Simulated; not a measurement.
# CrB: which magnetic order is lowest

Wanted: the moments of CrB and the energy of each order that was tried.

Main program and level: unnamed code; LDA; plane-wave spin-polarised DFT, collinear, default PAW files, self-consistent single point.

## (1) The structure

The structure is orthorhombic, space group Cmcm (No. 63). The conventional cell has a = 2.969 Å, b = 7.858 Å, c = 2.932 Å, α = 90.00°, β = 90.00°, γ = 90.00°. Nearest to Cr lie 7 B at 2.18 to 2.28 Å. Nearest to B lie 2 B at 1.79 Å and 7 Cr at 2.18 to 2.28 Å. Farther neighbours are not listed.

## (2) Start 1: ferro ++

The first start has every moment pointing the same way.

Input file input.yaml:

```yaml
crystal:
  lattice:
    - [1.4845, -3.929, 0.0]
    - [1.4845, 3.929, 0.0]
    - [0.0, 0.0, 2.932]
  atoms:
    - { symbol: Cr, position: [0.8555, 0.1445, 0.25], spin: 2.5 }
    - { symbol: Cr, position: [0.1445, 0.8555, 0.75], spin: 2.5 }
    - { symbol: B, position: [0.565, 0.435, 0.25] }
    - { symbol: B, position: [0.435, 0.565, 0.75] }
magnetization:
  spin_polarized: true
kpoints:
  mp_grid: { grid: [16, 16, 16] }
hamiltonian:
  xc: lda
scf:
  occupations: { method: fermi_dirac, width: 0.05 }
  lower_state_search: "off"
checkpoint:
  write: ground.run
  compress: false
  write_wavefunctions: false
  write_every: 100000
```

Run with:

```console
> dft run input.yaml --threads 2 --pin off --max-ram 5120MiB --backend cpu --events-out ev --progress --plain --runs-dir out
```

Numbers of over 12 decimals in the logs are rounded to 6 here.

The program printed:

```text
Engine: dft, aarch64-unknown-linux-gnu
Pseudopotentials: kind: paw
Pseudopotential: Cr, paw, valence charge 14, recommended cutoff 420 eV (normal), Cr.paw
Pseudopotential: B, paw, valence charge 3, recommended cutoff 420 eV (normal), B.paw
Functional definition: SPW92
  exchange = slater_x
  correlation = pw_c
Crystal: 4 atoms, lattice volume = 34.202 Å³
Basis set: ecut = 420 eV, 637 PW (Γ)
Bands: 24, of which v1, the nominal top of the filled ones, is band 17 counted from 1 (16 counted from 0)
Symmetry: 8 space group operations
Space group: Cmcm (ITA 63), of the structure as read, at distance tolerance 3.2e-5 Å
Magnetic group: BNS 63.457 (UNI 555), of the structure as read, at distance tolerance 3.2e-5 Å
k-points: 657 of 4096
Non-local potential: Cr, projectors of the file, l = 0: 3, l = 1: 2, l = 2: 3, l = 3: 1
Non-local potential: B, projectors of the file, l = 0: 2, l = 1: 2, l = 2: 1
PAW form: soft (Blöchl's): semilocal exchange-correlation on the pseudo side does not see the compensation charge
PAW frozen core: Cr, regenerated for the run's functional, and the local potential with it (the file was generated under x = pbe(κ = 0.804, μ = 0.219515), c = pbe(β = 0.066725))
PAW frozen core: B, regenerated for the run's functional, and the local potential with it (the file was generated under x = pbe(κ = 0.804, μ = 0.219515), c = pbe(β = 0.066725))
PAW one-centre angular grid: Cr, 590 points (default); XC on 64 Gauss nodes
PAW one-centre angular grid: B, 110 points (default); XC on 64 Gauss nodes
Initial density: superposition of atomic densities (chi_scale 0.1, normalization cell)
Starting moments: Σ|m| = 5 μB on 2 of 4 sites
Initial wavefunctions: pseudopotential atomic-orbital guess
Functional: x = slater, c = lda
SCF iter   1: F=—  HF=-6955.529898 eV  |F-HF|=—  |Δ(HF+E_count)|=         —  Δρ=2.94e-1 (↑2.94e-1 ↓7.88e-2)  dr2=4.20e1  dr2_m=6.46e0  M=1.617 μB ∫|m|=1.784 μB  β_m=0.30  ethr=3.10e-3  ⟨swp⟩=5.0  Hψ=115630  notcnv=0
preconditioner: auto → Kerker (q_TF=auto, 2.726 Å⁻¹)  [metal: Δε(μ)=0.001 eV  Ē_g=8.985 eV  σ=0.050 eV  W_gap=0.01  n_scr=12 (ndim 8)  ℏωp=26.9 eV  f_vac=0.000  D(μ)=2.23/eV (n_scr^D=26)]
spin=Collinear: Kerker preconditioning applied to the charge; magnetization (m = ρ↑ − ρ↓) channel mixes plain (no charge-response kernel on spin).
SCF iter   2: F=—  HF=-6948.661769 eV  |F-HF|=—  |Δ(HF+E_count)|=    6.87e0  Δρ=1.36e-1 (↑1.36e-1 ↓5.83e-2)  dr2=6.88e0  dr2_m=2.34e0  M=1.818 μB ∫|m|=2.041 μB  β_m=0.30  ethr=3.10e-3  ⟨swp⟩=3.0  Hψ=79718  notcnv=0  defer=1198
SCF iter   3: F=—  HF=-6947.506041 eV  |F-HF|=—  |Δ(HF+E_count)|=    1.16e0  Δρ=7.00e-2 (↑5.05e-2 ↓7.00e-2)  dr2=2.77e-1  dr2_m=1.02e0  M=1.822 μB ∫|m|=2.079 μB  β_m=0.30  ethr=3.10e-3  ⟨swp⟩=2.8  Hψ=67193  notcnv=0  defer=1095
SCF iter   4: F=—  HF=-6947.572968 eV  |F-HF|=—  |Δ(HF+E_count)|=   6.69e-2  Δρ=6.80e-2 (↑6.80e-2 ↓4.09e-2)  dr2=2.93e-1  dr2_m=9.18e-1  M=1.527 μB ∫|m|=1.753 μB  β_m=0.30  ethr=8.15e-4  ⟨swp⟩=3.0  Hψ=73481  notcnv=0  defer=1027
SCF iter   5: F=—  HF=-6947.575141 eV  |F-HF|=—  |Δ(HF+E_count)|=   2.17e-3  Δρ=4.46e-2 (↑4.02e-2 ↓4.46e-2)  dr2=1.54e-2  dr2_m=5.61e-1  M=1.412 μB ∫|m|=1.632 μB  β_m=0.30  ethr=8.15e-4  ⟨swp⟩=2.9  Hψ=57082  notcnv=0  defer=1025
SCF iter   6: F=—  HF=-6947.633744 eV  |F-HF|=—  |Δ(HF+E_count)|=   5.86e-2  Δρ=3.78e-2 (↑3.78e-2 ↓3.50e-2)  dr2=3.97e-3  dr2_m=4.14e-1  M=1.265 μB ∫|m|=1.466 μB  β_m=0.30  ethr=4.54e-5  ⟨swp⟩=2.7  Hψ=63203  notcnv=0  defer=838
SCF iter   7: F=—  HF=-6947.675766 eV  |F-HF|=—  |Δ(HF+E_count)|=   4.20e-2  Δρ=3.10e-2 (↑3.10e-2 ↓3.08e-2)  dr2=1.93e-4  dr2_m=2.99e-1  M=1.145 μB ∫|m|=1.329 μB  β_m=0.30  ethr=1.17e-5  ⟨swp⟩=2.5  Hψ=53991  notcnv=0  defer=838
SCF iter   8: F=—  HF=-6947.709128 eV  |F-HF|=—  |Δ(HF+E_count)|=   3.34e-2  Δρ=2.71e-2 (↑2.71e-2 ↓2.66e-2)  dr2=1.23e-4  dr2_m=2.26e-1  M=1.031 μB ∫|m|=1.199 μB  β_m=0.30  ethr=5.69e-7  ⟨swp⟩=2.6  Hψ=62562  notcnv=0  defer=838
SCF iter   9: F=—  HF=-6947.733851 eV  |F-HF|=—  |Δ(HF+E_count)|=   2.47e-2  Δρ=2.39e-2 (↑2.39e-2 ↓2.33e-2)  dr2=1.55e-4  dr2_m=1.75e-1  M=0.925 μB ∫|m|=1.079 μB  β_m=0.30  ethr=3.62e-7  ⟨swp⟩=2.5  Hψ=55349  notcnv=0  defer=838
Mixer restart at iter 9: flushing history
spin-set hold released at iteration 9 (site moments contracting): the magnetisation degrees of freedom join the quasi-Newton model from the next iteration; the mixer history was flushed
[...]
SCF iter  11: F=—  HF=-6947.803003 eV  |F-HF|=—  |Δ(HF+E_count)|=   4.97e-2  Δρ=1.29e-2 (↑1.22e-2 ↓1.29e-2)  dr2=2.61e-4  dr2_m=4.91e-2  M=0.499 μB ∫|m|=0.590 μB  β_m=0.60  ethr=3.62e-7  ⟨swp⟩=3.0  Hψ=70602  notcnv=0  defer=838
SCF iter  12: F=—  HF=-6947.831842 eV  |F-HF|=—  |Δ(HF+E_count)|=   2.88e-2  Δρ=1.29e-3 (↑1.05e-3 ↓1.29e-3)  dr2=1.53e-4  dr2_m=3.49e-4  M=0.024 μB ∫|m|=0.036 μB  β_m=0.68  ethr=3.62e-7  ⟨swp⟩=3.2  Hψ=75379  notcnv=0  defer=747
SCF iter  13: F=—  HF=-6947.832090 eV  |F-HF|=—  |Δ(HF+E_count)|=   2.48e-4  Δρ=7.14e-4 (↑5.04e-4 ↓7.14e-4)  dr2=1.05e-4  dr2_m=8.86e-5  M=0.017 μB ∫|m|=0.023 μB  β_m=0.80  ethr=3.62e-7  ⟨swp⟩=2.7  Hψ=65156  notcnv=0  defer=76
SCF iter  14: F=—  HF=-6947.832195 eV  |F-HF|=—  |Δ(HF+E_count)|=   1.05e-4  Δρ=3.80e-4 (↑3.80e-4 ↓2.16e-4)  dr2=9.85e-5  dr2_m=2.78e-6  M=0.004 μB ∫|m|=0.004 μB  β_m=0.70  ethr=3.10e-7  ⟨swp⟩=2.0  Hψ=54362  notcnv=0  defer=76
SCF iter  15: F=—  HF=-6947.832174 eV  |F-HF|=—  |Δ(HF+E_count)|=   2.07e-5  Δρ=7.39e-5 (↑7.39e-5 ↓3.59e-5)  dr2=2.58e-6  dr2_m=3.59e-7  M=0.001 μB ∫|m|=0.001 μB  β_m=0.75  ethr=2.90e-7  ⟨swp⟩=2.2  Hψ=38767  notcnv=0  defer=76
iter 16 did not close the SCF: its close was put off for a magnetic moment that had not settled (scf_convergence_deferred on its scf_iter line)
SCF iter  16: F=-6947.832174 eV  HF=-6947.832174 eV  |F-HF|=7.16e-8  |Δ(HF+E_count)|=   1.66e-7  Δρ=1.29e-5 (↑1.29e-5 ↓9.18e-6)  dr2=8.71e-8  dr2_m=1.34e-8  M=0.000 μB ∫|m|=0.000 μB  β_m=0.81  ethr=2.94e-10  ⟨swp⟩=2.4  Hψ=84030  notcnv=0
iter 17 did not close the SCF: its close was put off for a magnetic moment that had not settled (scf_convergence_deferred on its scf_iter line)
SCF iter  17: F=-6947.832174 eV  HF=-6947.832174 eV  |F-HF|=1.89e-9  |Δ(HF+E_count)|=   2.91e-9  Δρ=2.47e-6 (↑2.47e-6 ↓1.52e-6)  dr2=3.37e-9  dr2_m=3.76e-10  M=-0.000 μB ∫|m|=0.000 μB  β_m=0.91  ethr=2.56e-10  ⟨swp⟩=1.0  Hψ=90290  notcnv=0
SCF iter  18: F=-6947.832174 eV  HF=-6947.832174 eV  |F-HF|=4.85e-10  |Δ(HF+E_count)|=  3.85e-10  Δρ=6.95e-7 (↑6.95e-7 ↓6.58e-7)  dr2=4.76e-10  dr2_m=1.44e-11  M=0.000 μB ∫|m|=0.000 μB  ethr=9.91e-12  ⟨swp⟩=1.0  Hψ=71205  notcnv=0
WARN: the starting moments were not kept: the SCF closed with an absolute magnetisation of 3.2e-6 μB, where they sum to 5 μB in size (2 sites). That is at most 0.1 of that sum. Measured as dr2_m measures the in/out step, that magnetisation stands 3.0e-12 eV from none, at or under the dr2_threshold of 1.0e-7 eV: it is no larger than a step whose dr2_m would equal this threshold. The system may hold no moment; this SCF [...]
SCF 1 converged in 18 iterations: F = -6947.832174 eV  dr2 = 4.76e-10
  greatest PAW one-centre occupation: 1.000 electrons in one spin orbital (limit 2), on the Cr atom at site 1 (counted from 0), in its partial waves of l = 0
SCF converged after 18 iterations
Magnetization: 0.0000 μB (17.0000 up, 17.0000 down)
Absolute magnetization: 0.0000 μB (∫|ρ↑−ρ↓|, with the PAW one-centre terms)
Spin contamination: 0.0000 ħ² per cell (⟨S²⟩ above its minimum at these occupations)
Per-site moments (μB) at R_I (Å): [(7.30774618975306e-7, 0.898375), (7.307746188841085e-7, 0.898375), (2.315268564157099e-7, 0.737060), (2.3152685640562027e-7, 0.737060)]
Free energy (F): -6947.832174 eV
Harris-Foulkes:  -6947.832174 eV  (|F-HF|=4.85e-10)
Internal energy: -6947.808121 eV  (E = F + TS)
E sigma→0 (E₀):  -6947.820148 eV
Entropy (-TS):   -0.024053 eV (-6.013 meV/atom)
Fermi energy:    17.403862 eV
--- Per-component energies (eV) ---
  E_band       = -287.113741
  E_kinetic    = 788.217728
  E_local      = -2684.066833  (includes V_loc(G=0)·N_el)
  E_nonlocal   = 188.471945
  E_hartree    = 1170.655902
  E_xc         = -344.561418
  E_vxc        = -436.126455  (∫ρ·V_xc dr)
  E_paw        = -2426.047157  (= ΣΔE_a)
  E_vpaw       = -484.921254  (= ΣTr[D̂ρ^β])
  E_aug_tail   = 0.000704  (compensation charges beyond the density's cutoff)
  E_ewald      = -3641.300909
  E_core_change = 0.821918  (= ΣΔE_core)
  E_smearing   = -0.024053  (= −TS)
  E_closure    = 0.000000  (closes the sum)
  Σ components = -6947.832174   (vs F -6947.832174, Δ=0.00e0)
```

Run time: 58 s. Hardware: 2 threads of Arm Neoverse V1, shared host; peak memory 0.93 GiB; 1.9 min of CPU time.

The column dr2 measures how far the density is from self-consistency, as an energy; F and HF (Harris–Foulkes) agree once it is small.

The site moment vanishes on all atoms.

The run ends non-magnetic by the rule used here (no moment over 0.15 μB; the largest is 0.000).

## (3) Order 2, typed as antiferro q=(0,1/2,1/2) +−+−

Wavevectors q are in fractions of the reciprocal vectors of the first cell as typed.

Now an order with opposed moments, at the same cutoff and smearing.

This order needs a doubled cell of 8 atoms.

input.yaml, the sections that differ from step 2:

```yaml
crystal:
  lattice:
    - [1.4845, -3.929, 0.0]
    - [2.969, 7.858, 0.0]
    - [1.4845, 3.929, 2.932]
  atoms:
    - { symbol: Cr, position: [0.8555, 0.94725, 0.25], spin: 2.5 }
    - { symbol: Cr, position: [0.8555, 0.44725, 0.25], spin: -2.5 }
    - { symbol: Cr, position: [0.1445, 0.05275, 0.75], spin: 2.5 }
    - { symbol: Cr, position: [0.1445, 0.55275, 0.75], spin: -2.5 }
    - { symbol: B, position: [0.565, 0.0925, 0.25] }
    - { symbol: B, position: [0.565, 0.5925, 0.25] }
    - { symbol: B, position: [0.435, 0.9075, 0.75] }
    - { symbol: B, position: [0.435, 0.4075, 0.75] }
kpoints:
  mp_grid: { grid: [16, 8, 16] }
output:
  write_density: true
  write_potential: true
  elf: true
  volumetric_format: npy
# magnetization, hamiltonian, scf, checkpoint: as in step 2
```

The program printed:

```text
[...]
Crystal: 8 atoms, lattice volume = 68.405 Å³
Basis set: ecut = 420 eV, 1297 PW (Γ)
Bands: 47, of which v1, the nominal top of the filled ones, is band 34 counted from 1 (33 counted from 0)
Symmetry: 2 space group operations
[...]
k-points: 1028 of 2048
[...]
Starting moments: Σ|m| = 10 μB on 4 of 8 sites
Starting magnetic order: antiferromagnet; a translation exchanges its spin sublattices: spin-degenerate at every k-point
[...]
SCF iter   1: F=—  HF=-13911.439788 eV  |F-HF|=—  |Δ(HF+E_count)|=         —  Δρ=2.10e-1 (↑2.10e-1 ↓2.10e-1)  dr2=8.36e1  dr2_m=1.16e1  M=0.000 μB ∫|m|=3.909 μB  β_m=0.30  ethr=3.10e-3  ⟨swp⟩=5.9  Hψ=169396  notcnv=0  defer=394
[...]
SCF iter  20: F=-13895.664349 eV  HF=-13895.664349 eV  |F-HF|=6.00e-11  |Δ(HF+E_count)|=  1.78e-10  Δρ=1.95e-7 (↑1.95e-7 ↓1.95e-7)  dr2=7.18e-11  dr2_m=3.26e-12  M=0.000 μB ∫|m|=0.000 μB  ethr=1.00e-12  ⟨swp⟩=1.0  Hψ=134494  notcnv=0
[...]
SCF 1 converged in 20 iterations: F = -13895.664349 eV  dr2 = 7.18e-11
[...]
SCF converged after 20 iterations
Magnetization: 0.0000 μB (34.0000 up, 34.0000 down)
Absolute magnetization: 0.0000 μB (∫|ρ↑−ρ↓|, with the PAW one-centre terms)
[...]
Per-site moments (μB) at R_I (Å): [(-1.1771559544786655e-6, 0.898375), (1.1771559544786651e-6, 0.898375), (-1.1771559545097207e-6, 0.898375), (1.1771559545097207e-6, 0.898375), (-2.013813298873804e-9, 0.737060), (2.013813298873697e-9, 0.737060), (-2.013813297442345e-9, 0.737060), (2.0138132974424505e-9, 0.737060)]
Free energy (F): -13895.664349 eV
[...]
Internal energy: -13895.616242 eV  (E = F + TS)
E sigma→0 (E₀):  -13895.640296 eV
Entropy (-TS):   -0.048107 eV (-6.013 meV/atom)
Fermi energy:    17.403875 eV
[...]
--- Band table (eV; the first three rows and the last of 2056) ---
  k-point 0 ↑: bands = [... 30 lower, 15.6419, 16.6193, 17.1422, 17.2503, 17.7531, 17.9855, 18.2593, 18.2593, ... 9 higher]
  k-point 1 ↑: bands = [... 30 lower, 15.5944, 16.5003, 17.1944, 17.2583, 17.7689, 17.9834, 18.2345, 18.2685, ... 9 higher]
  k-point 2 ↑: bands = [... 30 lower, 15.4554, 16.1857, 17.2973, 17.3381, 17.8142, 17.9813, 18.0052, 18.2365, ... 9 higher]
  k-point 1027 ↓: bands = [... 30 lower, 15.8157, 15.8157, 16.7880, 16.7880, 17.5992, 17.5992, 18.1160, 18.1160, ... 9 higher]
```

The job ended after 5.2 min (2 threads; peak memory 3.3 GiB).

The site moment vanishes on all atoms.

The run ends non-magnetic by the rule used here (no moment over 0.15 μB; the largest is 0.000).

## (4) What came out

| Property | Result |
| --- | --- |
| lowest state found | non-magnetic |
| starts that kept a moment | 0 of 2 |

In words: None of the 2 starts keeps a moment, so these runs find no magnetism at this level; orders in larger cells may still exist. The runs' energies spread over under 0.001 meV an atom.

**Limits.** Only free energies at a smearing of 0.05 eV are compared; with states at the Fermi level the differences shift at zero width. Only 1 distinct end states were reached, which is no proof of the ground state: further patterns and wavevectors are not in the ranking. The cell is a database entry; whether it is the phase that this substance takes at low temperature was not checked, so the results belong to this structure alone. The program's own search for lower states was off in the run that this rests on.

[Logs and program files are shortened in this print: banners, set-up blocks, solver, clock and traceback lines can be left out without a mark of their own.]

[Logs are printed without paths, hosts, clocks, repeated set-up lines and the standing remarks that a program may print on its own settings, such as how far it seeks lower states.]

[Hosts, paths, dates, database ids (printed as entryN), source tags and the programs' standing remarks are cut or masked in the printed files.]

[Where a cell is said to come from a database of computed structures, the database is the Materials Project.]
